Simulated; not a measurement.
Entries from a set of simulations; values are calculated unless marked as measured.

### Quasi-harmonic thermodynamics of LiCl (Fm-3m)

It takes space group Fm-3m (No. 225, cubic). Conventional cell: a = 4.964 Å, b = 4.964 Å, c = 4.964 Å, α = 90.00°, β = 90.00°, γ = 90.00°. Li has 6 Cl at 2.48 Å nearest. Cl has 6 Li at 2.48 Å nearest. Farther neighbours and most contacts between anions are not listed.

```xyz
2
Lattice="0.0000 2.4821 2.4821 2.4821 0.0000 2.4821 2.4821 2.4821 0.0000" Properties=species:S:1:pos:R:3 pbc="T T T"
Li    0.0000    0.0000    0.0000
Cl    2.4821    2.4821    2.4821
```

- method: DFT LDA, scalar-relativistic, plane waves, PAW
- program: unnamed code
- settings of one run: cutoff 487.2 eV, 12×12×12 k-mesh, fixed occupations, search for lower states off, highest temperature 800 K, menu sort converge, 6×6×6 q-mesh, PAW set soft 2
- cost: 8 runs, 79 min in all on 4 threads of Intel Xeon Platinum 8259CL at 2.50GHz (Skylake/Cascade Lake), shared host (the runs of this entry)
- notes: The database entry behind the starting cell differs from later determinations by our own check (0.1 to 0.3 % short, probably kX units). The program’s warnings: thermal expansion settings. Between 298.15 and 600 K the bulk modulus falls by 70 % and the Grüneisen parameter grows; in this range the quasi-harmonic approximation, which lacks anharmonicity at fixed volume, tends to overshoot.
- settings of these figures: LDA, 487.2 eV, k 12×12×12, q 6×6×6
- volume expansion coefficient at 298 K: 151.2 1e-6/K
- C_P at 298 K: 25.11 J/mol-atom/K
- entropy at 298 K: 29.47 J/mol-atom/K
- isothermal bulk modulus at 298 K: 31.84 GPa
- Grüneisen parameter at 298 K: 2.014
- volume at 298 K: 16.00 Å³/atom
- principal linear expansion coefficients at 298 K: 50.39, 50.39, 50.39 1e-6/K

Near room temperature LiCl expands by 151 × 10⁻⁶/K in volume by LDA, with C_P = 25.1 J/(mol K) per mole of atoms and B_T = 31.8 GPa. At some temperatures (first at 600 K) the program's own estimate of the fit error is large against the linear coefficients, so those rows are unreliable.

[Logs are printed without paths, hosts, clocks, repeated set-up lines and the standing remarks that a program may print on its own settings, such as how far it seeks lower states.]

[Hosts, paths, dates, database ids (printed as entryN), source tags and the programs' standing remarks are cut or masked in the printed files.]

[A step with changed settings may run another functional than the one named; its input shows which.]
